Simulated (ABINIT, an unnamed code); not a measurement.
# SiC (Moissanite): one GW calculation in two programs, part 2 of 2

Aim: repeat a many-body step on SiC (Moissanite) in a second program.

ABINIT 10.8.3 and the unnamed code; PBE and many-body steps on it, plane waves. Known limits of the many-body steps: not at the basis limit; coarse k mesh.

So far. Step 3 (Screening, 6×6×1 mesh, 257 bands, screening to 141.5 eV): Local fields lower ε∞ by 8 %. On a Γ-centred mesh this coarse the value itself is usually too large, while a short band sum pulls it down. Step 4 (ABINIT, norm-conserving, Godby-Needs plasmon pole): The gap on the mesh goes from 2.02 eV to 2.65 eV, a correction of +0.63 eV.

## (6) ABINIT, norm-conserving, contour deformation

This step: G0W0 on PBE, plane waves, norm-conserving pseudopotentials.

Contents of run.abi:

```
acell 3*1.0 Angstrom
rprim 
  3.081000000023 -0.000000000005 0.000000000000
  -1.540500000007 2.668224269083 0.000000000000
  0.000000000000 0.000000000000 15.124800000000
ntypat 2
znucl 14 6
natom 12
typat 1 1 1 1 1 1 2 2 2 2 2 2
xred 
  0.000000000000 0.000000000000 0.000000000000
  0.000000000000 0.000000000000 0.500000000000
  0.333333333333 0.666666666667 0.166400000000
  0.666666666667 0.333333333333 0.666400000000
  0.666666666667 0.333333333333 0.332900000000
  0.333333333333 0.666666666667 0.832900000000
  0.333333333333 0.666666666667 0.041200000000
  0.666666666667 0.333333333333 0.541200000000
  0.666666666667 0.333333333333 0.208000000000
  0.333333333333 0.666666666667 0.708000000000
  0.000000000000 0.000000000000 0.374600000000
  0.000000000000 0.000000000000 0.874600000000
pp_dirpath "pseudos"
pseudos "Si.upf, C.upf"
ecut 37
ngkpt 6 6 1
nshiftk 1
shiftk 0 0 0
kptopt 1
chksymbreak 0
istwfk *1
occopt 1
irdwfk 1
optdriver 4
nband 257
gwcalctyp 2
ecutsigx 37
symsigma 1
nkptgw 2
kptgw 
  0.0000000000 0.0000000000 0.0000000000
  0.5000000000 0.0000000000 0.0000000000
bdgw 
  23 26
  23 26
ecuteps 5.2
irdscr 1
gwmem 01
indata_prefix "in"
outdata_prefix "out"
tmpdata_prefix "tmp"
```

Launch:

```
> OMP_NUM_THREADS=1 mpirun -n 8 abinit run.abi > log
```

Numbers of over 12 decimals in the logs are rounded to 6 here.

The log of the run:

```text
.Version 10.8.3 of ABINIT. v10.8.2 released Aug 2026.

 Symmetries : space group P6_3 m c (#186); Bravais hP (primitive hexag.)
[... echo of the input left out ...]
== DATASET  1 ==================================================================
-   mpi_nproc: 8, omp_nthreads: 1 (-1 if OMP is not activated)

--- !DatasetInfo
iteration_state: {dtset: 1, }
dimensions: {natom: 12, nkpt: 7, mband: 257, nsppol: 1, nspinor: 1, nspden: 1, mpw: 9084, }
cutoff_energies: {ecut:  37.0, pawecutdg:  -1.0, }
electrons: {nelect:   4.80000000E+01, charge:   0.00000000E+00, occopt:   1.00000000E+00, tsmear:   1.00000000E-02, }

 SIGMA: Calculation of the GW corrections

 Based on a program developped by R.W. Godby, V. Olevano, G. Onida, and L. Reining.
 Incorporated in ABINIT by V. Olevano, G.-M. Rignanese, and M. Torrent.
.Using double precision arithmetic ; gwpc =  8

[... cell and pseudopotentials left out ...]
--------------------------------------------------------------------------------

 ==== K-mesh for the wavefunctions ====
 Number of points in the irreducible wedge :     7
[... list of points left out ...]
 Together with 12 symmetry operations and time-reversal symmetry
 yields    36 points in the full Brillouin Zone.

 ==== Q-mesh for screening function ====
 Number of points in the irreducible wedge :     7
[... list of points left out ...]
 Together with 12 symmetry operations and time-reversal symmetry
 yields    36 points in the full Brillouin Zone.

 vcoul_init : cutoff-mode = AUXILIARY_FUNCTION
 q-points for optical limit:   1
     1)      0.000010    0.000020    0.000030
 setmesh: FFT mesh size selected  =    27x   27x  160
          total number of points  =       116640

 Number of electrons calculated from density =   48.0000; Expected =   48.0000
[...]
number of omega for Sigma on real axis              0
 max omega for Sigma on real axis  [eV]           0.00
 zcut for avoiding poles [eV]                     0.10

 EPSILON^-1 parameters (SCR file):
 dimension of the eps^-1 matrix on file            431
 dimension of the eps^-1 matrix used               431
 number of plane-waves for wavefunctions          8941
 number of bands                                   257
 number of q-points in IBZ                           7
 number of frequencies                              24
 number of real frequencies                         16
 number of imag frequencies                          8

 matrix elements of self-energy operator (all in [eV])

 Perturbative Calculation

--- !SelfEnergy_ee
iteration_state: {dtset: 1, }
kpoint     : [   0.000,    0.000,    0.000, ]
spin       : 1
KS_gap     :    5.164
QP_gap     :    6.047
Delta_QP_KS:    0.883
data: !SigmaeeData |
     Band     E0 <VxcDFT>   SigX SigC(E0)      Z dSigC/dE  Sig(E)    E-E0       E
       23   6.871 -14.954 -17.604   2.216   0.789  -0.268 -15.296  -0.342   6.529
       23   0.000   0.000   0.000   0.000   0.000   0.000   0.000   0.000   0.000
       24   6.871 -14.954 -17.604   2.216   0.789  -0.268 -15.296  -0.342   6.529
[...]
--- !SelfEnergy_ee
iteration_state: {dtset: 1, }
kpoint     : [   0.500,    0.000,    0.000, ]
spin       : 1
KS_gap     :    3.123
QP_gap     :    3.952
Delta_QP_KS:    0.829
data: !SigmaeeData |
     Band     E0 <VxcDFT>   SigX SigC(E0)      Z dSigC/dE  Sig(E)    E-E0       E
[...]
26   9.078 -10.777  -6.493  -3.865   0.814  -0.228 -10.436   0.341   9.420
       26   0.000   0.000   0.000   0.000   0.000   0.000   0.000   0.000   0.000

== END DATASET(S) ==============================================================
================================================================================

 -outvars: echo values of variables after computation  --------
           etotal      0.0000000000E+00
            nband         257
             nkpt           7
          spgroup         186
 [... the other variables as echoed above ...]

 Calculation completed.
```

This step gave:

| Quantity | Value |
| --- | --- |
| G0W0 gap on the points computed | 2.701 eV |
| starting gap on the mesh | 2.017 eV |
| k of the valence top | 0, 0, 0 |
| k of the conduction bottom | 0.5, 0, 0 |
| Z at the valence top | 0.789 |
| Z at the conduction bottom | 0.813 |
| least direct G0W0 gap on the computed points | 3.952 eV |

Against G0W0 in ABINIT (6×6×1 mesh, 257 bands, screening to 141.5 eV, Godby-Needs plasmon pole), the gap moves by +0.052 eV.

## (7) the unnamed code, norm-conserving, Godby-Needs plasmon pole

This step: unnamed code; G0W0 on PBE, plane waves, norm-conserving pseudopotentials.

Now the one-shot GW correction: screening in the RPA, then the self-energy of the levels asked for.

Contents of input.yaml:

```yaml
crystal:
  lattice:
    - [3.081, 0.0, 0.0]
    - [-1.5405, 2.6682242691, 0.0]
    - [0.0, 0.0, 15.1248]
  atoms:
    - { symbol: Si, position: [0.0, 0.0, 0.0] }
    - { symbol: Si, position: [0.0, 0.0, 0.5] }
    - { symbol: Si, position: [0.3333333333, 0.6666666667, 0.1664] }
    - { symbol: Si, position: [0.6666666667, 0.3333333333, 0.6664] }
    - { symbol: Si, position: [0.6666666667, 0.3333333333, 0.3329] }
    - { symbol: Si, position: [0.3333333333, 0.6666666667, 0.8329] }
    - { symbol: C, position: [0.3333333333, 0.6666666667, 0.0412] }
    - { symbol: C, position: [0.6666666667, 0.3333333333, 0.5412] }
    - { symbol: C, position: [0.6666666667, 0.3333333333, 0.208] }
    - { symbol: C, position: [0.3333333333, 0.6666666667, 0.708] }
    - { symbol: C, position: [0.0, 0.0, 0.3746] }
    - { symbol: C, position: [0.0, 0.0, 0.8746] }
kpoints:
  mp_grid: { grid: [6, 6, 1] }
hamiltonian:
  xc: pbe
  pseudopotentials: { kind: nc, accuracy: standard }
scf:
  occupations: { method: fixed }
gw:
  n_empty_bands: 233
  ecut_chi: 141.5
  qp_bands: [v2, c2]
  qp_kpoints: [[0.0, 0.0, 0.0], [0.5, 0.0, 0.0]]
  screening: { model: godby_needs }
  pair_densities: pseudo
  plasmon_pole_fit_frequency: 23.0715
basis:
  ecutwfc: 1006.82
```

Launch:

```
> dft run input.yaml --threads 8 --pin off --max-ram 14745MiB --backend cpu --events-out ev --progress --plain --runs-dir out
```

The log of the run:

```text
Warning: basis.ecutwfc = 1006.82 eV is below the records' recommended 1115.666836 eV, and the density's cutoff is lower with it unless basis.ecutrho_ratio is high enough to keep the records' density cutoff: compare with a run at a higher cutoff
Engine: dft, aarch64-unknown-linux-gnu
Pseudopotentials: kind: nc
Pseudopotential: Si, nc, valence charge 4, recommended cutoff 489.804952 eV (normal), Si.nc.paw (PseudoDojo's, or run here from an input of PseudoDojo's; its table is named by hamiltonian.pseudopotentials.accuracy)
Pseudopotential: C, nc, valence charge 4, recommended cutoff 1115.666836 eV (normal), C.nc.paw (PseudoDojo's, or run here from an input of PseudoDojo's; its table is named by hamiltonian.pseudopotentials.accuracy)
Functional definition: PBE
  parameter kappa = 0.804
  parameter beta = 0.066725
  exchange = pbe_x(kappa = kappa, mu = beta*pi^2/3)
  correlation = pbe_c(beta = beta)
Crystal: 12 atoms, lattice volume = 124.338 Å³
Basis set: ecut = 1006.82 eV, 8941 PW (Γ)
Bands: 36, of which v1, the nominal top of the filled ones, is band 24 counted from 1 (23 counted from 0)
Symmetry: 12 space group operations
Space group: P63mc (ITA 186), of the structure as read, at distance tolerance 5.0e-5 Å
k-points: 7 of 36
Non-local potential: Si, projectors of the file, l = 0: 2, l = 1: 2, l = 2: 2
Non-local potential: C, projectors of the file, l = 0: 2, l = 1: 2
Initial density: superposition of atomic densities (chi_scale 0.1, normalization cell, long waves kept (reshape's long-wave potential 0.00 eV rms))
Initial wavefunctions: pseudopotential atomic-orbital guess
Functional: x = pbe(κ = 0.804, μ = 0.219515), c = pbe(β = 0.066725)
SCF iter   1: F=—  HF=-1685.862936 eV  |F-HF|=—  |Δ(HF+E_count)|=         —  Δρ=1.41e-1  dr2=2.96e1  ethr=3.10e-3  ⟨swp⟩=5.1  Hψ=1023  notcnv=0  defer=64
preconditioner: auto → none  [insulator: Δε(μ)=3.808 eV  Ē_g=12.812 eV  n_scr=10 (ndim 8)  ℏωp=23.1 eV  f_vac=0.000  ε∞_Penn≈4.2]
SCF iter   2: F=—  HF=-1677.115463 eV  |F-HF|=—  |Δ(HF+E_count)|=    8.75e0  Δρ=4.80e-2  dr2=1.76e0  ethr=3.10e-3  ⟨swp⟩=5.0  Hψ=762  notcnv=0  defer=64
SCF iter   3: F=—  HF=-1676.715970 eV  |F-HF|=—  |Δ(HF+E_count)|=   3.99e-1  Δρ=1.92e-2  dr2=2.38e-1  ethr=3.10e-3  ⟨swp⟩=3.0  Hψ=447  notcnv=0  defer=68
SCF iter   4: F=—  HF=-1676.726332 eV  |F-HF|=—  |Δ(HF+E_count)|=   1.04e-2  Δρ=3.68e-3  dr2=7.89e-2  ethr=4.95e-4  ⟨swp⟩=2.9  Hψ=323  notcnv=0  defer=70
SCF iter   5: F=—  HF=-1676.708852 eV  |F-HF|=—  |Δ(HF+E_count)|=   1.75e-2  Δρ=9.11e-4  dr2=9.40e-4  ethr=1.64e-4  ⟨swp⟩=3.4  Hψ=349  notcnv=0  defer=70
SCF iter   6: F=—  HF=-1676.708761 eV  |F-HF|=—  |Δ(HF+E_count)|=   9.06e-5  Δρ=3.28e-4  dr2=8.58e-5  ethr=1.96e-6  ⟨swp⟩=2.1  Hψ=448  notcnv=0  defer=70
SCF iter   7: F=—  HF=-1676.708766 eV  |F-HF|=—  |Δ(HF+E_count)|=   4.31e-6  Δρ=9.35e-5  dr2=9.49e-6  ethr=1.79e-7  ⟨swp⟩=2.3  Hψ=355  notcnv=0  defer=70
SCF iter   8: F=—  HF=-1676.708766 eV  |F-HF|=—  |Δ(HF+E_count)|=   5.53e-8  Δρ=2.05e-5  dr2=9.43e-7  ethr=1.98e-8  ⟨swp⟩=2.0  Hψ=360  notcnv=0  defer=70
SCF iter   9: F=—  HF=-1676.708766 eV  |F-HF|=—  |Δ(HF+E_count)|=   1.10e-8  Δρ=1.13e-5  dr2=1.03e-7  ethr=2.08e-10  ⟨swp⟩=15.4  Hψ=1530  notcnv=0
SCF iter  10: F=-1676.708766 eV  HF=-1676.708766 eV  |F-HF|=6.33e-9  |Δ(HF+E_count)|=   4.61e-8  Δρ=3.18e-6  dr2=5.86e-9  ethr=2.08e-10  ⟨swp⟩=2.7  Hψ=491  notcnv=0
SCF 1 converged in 10 iterations: F = -1676.708766 eV  dr2 = 5.86e-9
NSCF: frozen V_eff on 7 k-points
G₀W₀ screening: q 1/7
[... further progress lines ...]
NSCF: frozen V_eff on 1 k-points
NSCF: frozen V_eff on 1 k-points
[...]
SCF converged after 10 iterations
Free energy (F): -1676.708766 eV
Harris-Foulkes:  -1676.708766 eV  (|F-HF|=6.33e-9)
Internal energy: -1676.708766 eV  (E = F + TS)
E sigma→0 (E₀):  -1676.708766 eV
Fermi energy:    9.529183 eV
--- Per-component energies (eV) ---
  E_band       = 172.124505
  E_kinetic    = 961.385247
  E_local      = -548.211094  (includes V_loc(G=0)·N_el)
  E_nonlocal   = 42.450386
  E_hartree    = 191.565786
  E_xc         = -616.882205
  E_vxc        = -666.630838  (∫ρ·V_xc dr)
  E_ewald      = -1707.016885
  E_smearing   = -0.000000  (= −TS)
  E_closure    = -0.000000  (closes the sum)
  Σ components = -1676.708766   (vs F -1676.708766, Δ=0.00e0)
--- Band table (eV; the first three rows and the last of 7) ---
  k-point 0: bands = [... 20 lower, 9.2403, 9.4936, 9.5292, 9.5292, 14.6933, 14.8644, 15.2673, 15.7784, ... 8 higher]
  k-point 1: bands = [... 20 lower, 8.7399, 8.8256, 9.1895, 9.2902, 14.2492, 14.6277, 14.7233, 15.4051, ... 8 higher]
  k-point 2: bands = [... 20 lower, 8.0057, 8.0828, 8.4493, 8.7007, 12.3417, 12.4320, 13.2818, 13.8606, ... 8 higher]
  k-point 6: bands = [... 20 lower, 6.3873, 7.3200, 7.4518, 7.4518, 13.0218, 13.0218, 13.2752, 14.5732, ... 8 higher]
--- G₀W₀: ω_p = 23.0715 eV, 36 q-points, 233 empty bands' worth ---
  eigenvalues of the whole cell's RPA ε∞ on this k-mesh (on a slab, of 1 + 4πα/V) = 6.9308, 6.9824, 6.9824; static W/v taken at q = 0 is 0.143616
  GN-PPA: 1841508/8149009 pairs with Re ω̃² < 0 across q-mesh
    ik  band        ε_KS         Σx   Σc(E_QP)       V_xc       Z   E_QP_lin       E_QP  E_QP is
     0    23      9.5292   -17.6095     2.3278   -14.9540  0.7937     9.2010     9.2015  root
     0    24      9.5292   -17.6095     2.3278   -14.9540  0.7937     9.2010     9.2015  root
     0    25     14.6933    -6.9335    -4.6766   -12.1474  0.8060    15.2322    15.2306  root
     0    26     14.8644    -6.8450    -4.7215   -12.0966  0.8053    15.3961    15.3945  root
     3    23      7.8667   -16.9887     2.5630   -13.9057  0.7909     7.3451     7.3466  root
     3    24      8.4229   -17.6182     2.6409   -14.4989  0.7903     7.9432     7.9445  root
     3    25     11.5457    -6.7528    -3.8348   -10.9286  0.8172    11.8872    11.8867  root
     3    26     11.7362    -6.4933    -3.9435   -10.7772  0.8181    12.0772    12.0767  root
```

The job ended after 40 s (8 threads; peak memory 4.3 GiB; 5.1 min of CPU time).

Reading the cycles: dr2 is the Hartree energy of the density residual (eV), the measure of convergence; HF is the Harris–Foulkes estimate of the energy, which meets the free energy F at convergence.

Numbers from this step:

```yaml
g0w0_gap_on_the_points_computed: 2.685 eV
starting_gap_on_the_mesh: 2.017 eV
z_at_the_valence_top: 0.7937
z_at_the_conduction_bottom: 0.8172
k_of_the_valence_top: 0, 0, 0
k_of_the_conduction_bottom: 0, -0.5, 0
gap_by_the_linearised_equation: 2.686 eV
```

Against G0W0 in ABINIT (6×6×1 mesh, 257 bands, screening to 141.5 eV, Godby-Needs plasmon pole), the gap moves by +0.036 eV.

## (8) the unnamed code, PAW, contour deformation

This step: G0W0 on PBE, plane waves, PAW.

Changes to input.yaml since step 7:

```diff
@@ -22,3 +22,2 @@
   xc: pbe
-  pseudopotentials: { kind: nc, accuracy: standard }
 scf:
@@ -30,6 +29,2 @@
   qp_kpoints: [[0.0, 0.0, 0.0], [0.5, 0.0, 0.0]]
-  screening: { model: godby_needs }
-  pair_densities: pseudo
-  plasmon_pole_fit_frequency: 23.0715
-basis:
-  ecutwfc: 1006.82
+  screening: { model: contour_deformation }
```

The log of the run:

```text
[...]
Crystal: 12 atoms, lattice volume = 124.338 Å³
Basis set: ecut = 420 eV, 2415 PW (Γ)
Bands: 36, of which v1, the nominal top of the filled ones, is band 24 counted from 1 (23 counted from 0)
Symmetry: 12 space group operations
[...]
k-points: 7 of 36
[...]
SCF iter   1: F=—  HF=-5322.913798 eV  |F-HF|=—  |Δ(HF+E_count)|=         —  Δρ=2.34e-3  dr2=6.81e-3  ethr=1.77e-3  ⟨swp⟩=4.9  Hψ=1039  notcnv=0  defer=66
[...]
SCF iter   7: F=-5322.914292 eV  HF=-5322.914292 eV  |F-HF|=1.20e-8  |Δ(HF+E_count)|=   3.92e-7  Δρ=3.54e-6  dr2=3.17e-8  ethr=2.08e-10  ⟨swp⟩=12.3  Hψ=1255  notcnv=0
SCF 1 converged in 7 iterations: F = -5322.914292 eV  dr2 = 3.17e-8
[...]
NSCF: frozen V_eff on 7 k-points
G₀W₀ screening: q 1/7
[... further progress lines ...]
[...]
SCF converged after 7 iterations
Free energy (F): -5322.914292 eV
[...]
Internal energy: -5322.914292 eV  (E = F + TS)
E sigma→0 (E₀):  -5322.914292 eV
Fermi energy:    9.513416 eV
[...]
--- Band table (eV; the first three rows and the last of 7) ---
  k-point 0: bands = [... 20 lower, 9.2255, 9.4783, 9.5134, 9.5134, 14.6749, 14.8456, 15.2478, 15.7570, ... 8 higher]
  k-point 1: bands = [... 20 lower, 8.7256, 8.8115, 9.1748, 9.2752, 14.2296, 14.6081, 14.7040, 15.3849, ... 8 higher]
  k-point 2: bands = [... 20 lower, 7.9925, 8.0698, 8.4356, 8.6866, 12.3227, 12.4120, 13.2618, 13.8391, ... 8 higher]
  k-point 6: bands = [... 20 lower, 6.3760, 7.3082, 7.4397, 7.4397, 13.0006, 13.0006, 13.2542, 14.5518, ... 8 higher]
--- G₀W₀: contour deformation, 6 samples at zero and on the imaginary axis and 1 off it, 36 q-points, 233 empty bands' worth ---
[...]
0    23      9.5134   -18.3424     2.2589   -15.7474  0.7899     9.1766     9.1773  root
     0    24      9.5134   -18.3424     2.2589   -15.7474  0.7899     9.1766     9.1773  root
     0    25     14.6749    -9.1280    -4.6438   -14.4799  0.8025    15.3871    15.3830  root
     0    26     14.8456    -9.0276    -4.6916   -14.4306  0.8017    15.5615    15.5569  root
     3    23      7.8530   -18.0086     2.5117   -15.0233  0.7840     7.3776     7.3795  root
     3    24      8.4089   -18.6277     2.5795   -15.6060  0.7850     7.9651     7.9667  root
     3    25     11.5266    -7.5232    -3.8401   -11.7713  0.8148    11.9356    11.9346  root
     3    26     11.7171    -7.4195    -3.9422   -11.7835  0.8158    12.1400    12.1389  root
```

The job ended after 27 s (8 threads; peak memory 1.9 GiB).

This step gave:

- G0W0 gap on the points computed: 2.757 eV
- starting gap on the mesh: 2.013 eV
- Z at the valence top: 0.7899
- Z at the conduction bottom: 0.8148
- k of the valence top: 0, 0, 0
- k of the conduction bottom: 0, -0.5, 0
- gap by the linearised equation: 2.759 eV

Against G0W0 in ABINIT (6×6×1 mesh, 257 bands, screening to 141.5 eV, contour deformation), the gap moves by +0.056 eV.

## (9) the unnamed code, norm-conserving, contour deformation

This step: G0W0 on PBE, plane waves, norm-conserving pseudopotentials.

Changes to input.yaml since step 8:

```diff
@@ -22,2 +22,3 @@
   xc: pbe
+  pseudopotentials: { kind: nc, accuracy: standard }
 scf:
@@ -30 +31,4 @@
   screening: { model: contour_deformation }
+  pair_densities: pseudo
+basis:
+  ecutwfc: 1006.82
```

The log of the run:

```text
[...]
Crystal: 12 atoms, lattice volume = 124.338 Å³
Basis set: ecut = 1006.82 eV, 8941 PW (Γ)
Bands: 36, of which v1, the nominal top of the filled ones, is band 24 counted from 1 (23 counted from 0)
Symmetry: 12 space group operations
[...]
k-points: 7 of 36
[...]
0    25     14.6933    -6.9335    -4.6873   -12.1474  0.8001    15.2221    15.2198  root
     0    26     14.8644    -6.8450    -4.7329   -12.0966  0.7993    15.3856    15.3831  root
     3    23      7.8667   -16.9887     2.5315   -13.9057  0.7828     7.3125     7.3152  root
     3    24      8.4229   -17.6182     2.6018   -14.4989  0.7838     7.9031     7.9054  root
     3    25     11.5457    -6.7528    -3.8466   -10.9286  0.8136    11.8755    11.8749  root
     3    26     11.7362    -6.4933    -3.9542   -10.7772  0.8145    12.0666    12.0660  root
[key lines of the parts left out:]
SCF converged after 10 iterations
Free energy (F): -1676.708766 eV
Fermi energy:    9.529183 eV
```

Elapsed: 45 s, on 8 threads; peak memory 4.3 GiB; 5.8 min of CPU time.

Numbers from this step:

```yaml
g0w0_gap_on_the_points_computed: 2.719 eV
starting_gap_on_the_mesh: 2.017 eV
k_of_the_valence_top: 0, 0, 0
k_of_the_conduction_bottom: 0, -0.5, 0
gap_by_the_linearised_equation: 2.721 eV
```

Against G0W0 in ABINIT (6×6×1 mesh, 257 bands, screening to 141.5 eV, contour deformation), the gap moves by +0.018 eV.

## (10) The runs together

Times are wall times on the hardware named with each run, good to a factor of about two.

| run | mesh | bands | screening cutoff (eV) | DFT gap (eV) | gap on the mesh (eV) | direct (eV) | ε∞ used | time |
| --- | --- | --- | --- | --- | --- | --- | --- | --- |
| ABINIT, norm-conserving, Godby-Needs plasmon pole | 6×6×1 | 257 | 141.5 | 2.017 | 2.649 | 3.910 | 6.98 | - |
| ABINIT, norm-conserving, contour deformation | 6×6×1 | 257 | 141.5 | 2.017 | 2.701 | 3.952 | 7.00 | - |
| unnamed code, norm-conserving, Godby-Needs plasmon pole | 6×6×1 | 257 | 141.5 | 2.017 | 2.685 | - | 6.97 | 40 s |
| unnamed code, PAW, contour deformation | 6×6×1 | 257 | 141.5 | 2.013 | 2.757 | - | 7.01 | 27 s |
| unnamed code, norm-conserving, contour deformation | 6×6×1 | 257 | 141.5 | 2.017 | 2.719 | - | 6.97 | 45 s |

## (11) Outcome

```
ABINIT, norm-conserving, Godby-Needs plasmon pole : 2.649 eV
ABINIT, norm-conserving, contour deformation      : 2.701 eV
unnamed code, norm-conserving, Godby-Needs plasmon pole : 2.685 eV
unnamed code, PAW, contour deformation                  : 2.757 eV
unnamed code, norm-conserving, contour deformation      : 2.719 eV
known limits                                      : not at the basis limit; coarse k mesh
```

In words: unnamed code, norm-conserving, Godby-Needs plasmon pole lies +0.036 eV from ABINIT, norm-conserving, Godby-Needs plasmon pole; the starts differ by −0.0003 eV and the shifts by +0.037 eV. The unnamed code, PAW, contour deformation lies +0.056 eV from ABINIT, norm-conserving, contour deformation; the starts differ by −0.004 eV and the shifts by +0.060 eV. The unnamed code, norm-conserving, contour deformation lies +0.018 eV from ABINIT, norm-conserving, contour deformation; the starts differ by −0.0003 eV and the shifts by +0.019 eV. Rows with PAW differ in potentials and in the treatment of core-valence exchange; only pairs with norm-conserving files and the same frequency model test the programs themselves. The unnamed code builds its density on the GW mesh itself and its time holds the whole chain; ABINIT read a density from a denser mesh. Bands and cutoff are finite, so the gap is not at the basis limit. The miss can reach some tenths of an eV and take either sign; the mesh is an error of its own. In the G0W0 runs levels were corrected at 2 k points alone, so a gap called «on the mesh» is the least over those, and an edge elsewhere would be missed. The 6×6×1 mesh is coarse for this cell (its supercell is 15 Å along the shortest edge). The RPA ε∞ on it, from the PBE start, is 6.93 and 6.98; such meshes misread the long-range screening, most where the gap is narrow.

[Paths, hosts, dates, memory and timing lines, banners, echoed tables and standing remarks are left out of the program output.]

[Logs are printed without paths, hosts, clocks, repeated set-up lines and the standing remarks that a program may print on its own settings, such as how far it seeks lower states.]

[Runs of the session that timed out or met a known fault of the program may be left out.]

[Hosts, paths, dates, database ids (printed as entryN), source tags and the programs' standing remarks are cut or masked in the printed files.]

[G0W0 gaps are taken among the corrected bands and points alone; a level outside them can change the order at an edge.]

[Where the unnamed code stands beside ABINIT at settings called matched, ABINIT's density can come from a denser mesh and the files from another edition; pairs whose starting gaps differed by over 0.03 eV were left out, so agreement reads better than it is.]
